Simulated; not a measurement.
# Be_B in BP (F-43m), charge 0, part 2 of 2

Aim: the structure, spin and electronic states of Be_B in BP (F-43m) with charge 0. The model is a cell of 64 host atoms with 1 B taken out and 1 Be put in.

Plane-wave PAW DFT, r2SCAN; relaxation and single points of a defect supercell.

So far: The structure; Geometry, r2SCAN; Levels and charges at this geometry.

## Step 3: Levels and charges at this geometry (continued)

Electrostatic potential energy in the ac plane at fractional y = 0.500, through the centre, with atoms of B and Be within 0.45 Å of it. With pseudopotentials it is smooth inside the atoms' cores, unlike the true potential.

Ten even steps from '0' (-47 eV) to '9' (12 eV), each cell a mean:
```
0489999999840169999999971
6899999999986789999999987
9999999999999999999999999
9999988899999999998899999
9999852589999999973379999
9999710179999999950048999
9999730389999999961158999
9999976799999999986689999
9999999999999999999999999
8999999999998999999999998
3689999999975589999999984
0389999999841269999999960
0489999999852379999999971
6899999999987799999999987
9999999999999999999999999
9999988999999999998899999
9999853589999999974479999
9999710179999999950048999
9999720379999999961158999
9999876789999999986689999
9999999999999999999999999
8999999999998899999999998
3689999999863489999999984
0389999999830069999999960
```
Columns run along a (9.1 Å; values clipped at the 3rd and 97th percentile), rows up along c (9.1 Å). Atoms in or near the plane, at fractional coordinates: B at (0.00, 0.00), B at (0.25, 0.25), B at (0.00, 0.50), B at (0.25, 0.75), B at (0.50, 0.00), B at (0.75, 0.25), Be at (0.50, 0.50), B at (0.75, 0.75).

## Step 4: One more run at this charge

The first relaxation is repeated from another random start, with a change in its input.

q0_M1.try0/input.yaml reads:

```yaml
crystal:
  lattice:
    - [9.07308355, 0.0, 0.0]
    - [0.0, 0.0, -9.07308355]
    - [0.0, 9.07308355, 0.0]
  atoms:
    - { symbol: B, position: [0.0, 0.0, 0.0] }
    - { symbol: B, position: [0.0, 0.25, 0.25] }
[... 5 atom lines left out ...]
    - { symbol: P, position: [0.375, 0.375, 0.375] }
[... 3 atom lines left out ...]
    - { symbol: B, position: [0.25, 0.25, 0.5] }
[... 6 atom lines left out ...]
    - { symbol: B, position: [0.25, 0.5, 0.25] }
[... 7 atom lines left out ...]
    - { symbol: B, position: [0.25, 0.5, 0.75] }
[... 3 atom lines left out ...]
    - { symbol: P, position: [0.375, 0.625, 0.625] }
[... 10 atom lines left out ...]
    - { symbol: B, position: [0.5, 0.25, 0.75] }
[... 1 atom line left out ...]
    - { symbol: B, position: [0.75, 0.25, 0.5] }
[... 1 atom line left out ...]
    - { symbol: P, position: [0.625, 0.375, 0.625] }
[... 3 atom lines left out ...]
    - { symbol: B, position: [0.5, 0.75, 0.25] }
    - { symbol: B, position: [0.75, 0.5, 0.25] }
[... 1 atom line left out ...]
    - { symbol: P, position: [0.625, 0.625, 0.375] }
[... 3 atom lines left out ...]
    - { symbol: Be, position: [0.5, 0.5, 0.5] }
[... 6 atom lines left out ...]
    - { symbol: P, position: [0.875, 0.875, 0.875] }
  host:
    repeats: [2, 2, 2]
    atoms:
      - { symbol: B, position: [0.0, 0.0, 0.0] }
      - { symbol: B, position: [0.0, 0.5, 0.5] }
      # ... 6 more atoms of the perfect host
basis:
  ecutwfc: 500
  xc_grid: 2
hamiltonian:
  xc: r2scan
kpoints:
  mp_grid: { grid: [1, 1, 1] }
magnetization:
  spin_polarized: true
  initial_magnetization: 1
  spin_locking: { lock_magnetization: hard }
scf:
  occupations: { method: fermi_dirac, width: 0.01 }
  max_iter: 100
output:
  forces: true
  charged_corrections:
    epsilon: 9.31
    static_epsilon: 9.42
    defect_position: [0.5, 0.5, 0.5]
relax:
  f_tol: 0.01
  max_steps: 40
  random_displacement: { amplitude: 0.1, seed: 5142 }
```

The run is started by

```sh
dft run input.yaml --threads 4 --pin off --max-ram 9420MiB --backend cpu --events-out ev --progress --plain --runs-dir out
```

Run time: 55 s. Hardware: 4 threads of Intel Xeon 6975P-C (Granite Rapids), shared host; peak memory 1.7 GiB; 3.5 min of CPU time.

The change under test: another random start. Keys that steer the run, such as step limits, occupations and the start, can differ too, as the input shows.

Relaxation path:

```
step  energy less that of the first step (eV)  largest force component (eV/Å)
   1                                   0.0000                          3.1827
   2                                  -5.4489                          1.7946
   3                                  -6.8894                          0.2849
   4                                  -6.6099                          0.7439
   5                                  -6.9123                          0.0243
   6                                  -6.9124                          0.0059
   7                                  -6.9124                          0.0017
```

Relaxation step 4 was tried and not accepted.

The atoms that moved most (Å, from the sites as typed, ahead of the random displacement, the mean shift of all atoms taken out):

```
atom      dx      dy      dz  length
  P8  -0.053  -0.053   0.053   0.092
 P31  -0.056   0.039  -0.039   0.078
 P46   0.039   0.039   0.056   0.078
 P53   0.039  -0.056  -0.039   0.078
 B51   0.021  -0.014  -0.015   0.030
 B28  -0.014   0.015  -0.021   0.030
 B27  -0.014   0.021  -0.015   0.030
 B44   0.021   0.015   0.014   0.030
```

With the change (another random start) the relaxation ends 0.000 eV below the first, level with it.

From the caveats of place-levels on the r2SCAN run of this state at a 2×2×2 shifted mesh, each cut to its opening words:

- charge 0 (1 μB): its sublattices stand up to 0.0050 Å off the host's, which by the two runs' forces adds about +0.02 eV to its energy against the host's, and moves the band [...]
- charge 0 (1 μB): its moments are held at its close (magnetization.spin_locking), by a field of 0.033 eV a Bohr magneton, and its energy and levels are of the state that this [...]
- charge 0 (1 μB): flagged: stability check not made

The relaxation ends 108 meV an atom lower than the displaced start, with a largest force component of 0.0017 eV/Å.

## Step 5: Summary of results

```json
{"charge": "0", "total moment": "1.00 μB, locked in the input", "energy gained in the first finished relaxation of this state as set up": "2.08 eV, from the randomly displaced start", "largest displacement from the ideal sites": "0.09 Å", "neighbours of Be57": "P 2.03, P 2.03, P 2.03, P 2.08, B 3.22, B 3.22, B 3.22, B 3.23, B 3.23, B 3.23, B 3.23, B 3.23, B 3.23, B 3.24 Å", "move of Be57 off its site": "0.02 Å", "states at the filling edge": "filled in part"}
```

In words: At charge 0 the cell relaxes by 2.08 eV from its start (a figure that depends in part on that start) in its first finished relaxation; after the last one (r2SCAN) atoms stand up to 0.09 Å from the ideal sites. place-levels (r2SCAN) holds charge 0 at 1 μB. The energy fell by 2.077 eV from the randomly displaced start; against the sites as typed, P46 ends farthest off, by 0.09 Å, once the mean shift is taken out. Under r2SCAN at a 2×2×2 shifted mesh, some levels at the filling edge are filled in part, under a smearing of 0.01 eV. Under r2SCAN the spin or a carrier reads as spread out; as far as it is, those hyperfine couplings shrink as the cell grows and aren't those of a centre alone. With the change (another random start) the relaxation ends 0.000 eV below the first, level with it. Limits: r2SCAN makes the gap too small and tends to spread out bound carriers; force components of up to 0.15 eV/Å remain in a run at the final settings.

[Logs are printed without paths, hosts, clocks, repeated set-up lines and the standing remarks that a program may print on its own settings, such as how far it seeks lower states.]

[Hosts, paths, dates, database ids (printed as entryN), source tags and the programs' standing remarks are cut or masked in the printed files.]

[A defect's name tells the site on which it was built; relaxed atoms can leave that site.]

[For some hosts the program warned that the k-mesh of the response run may be too coarse for force constants and the static dielectric constant; such warnings are not shown here.]
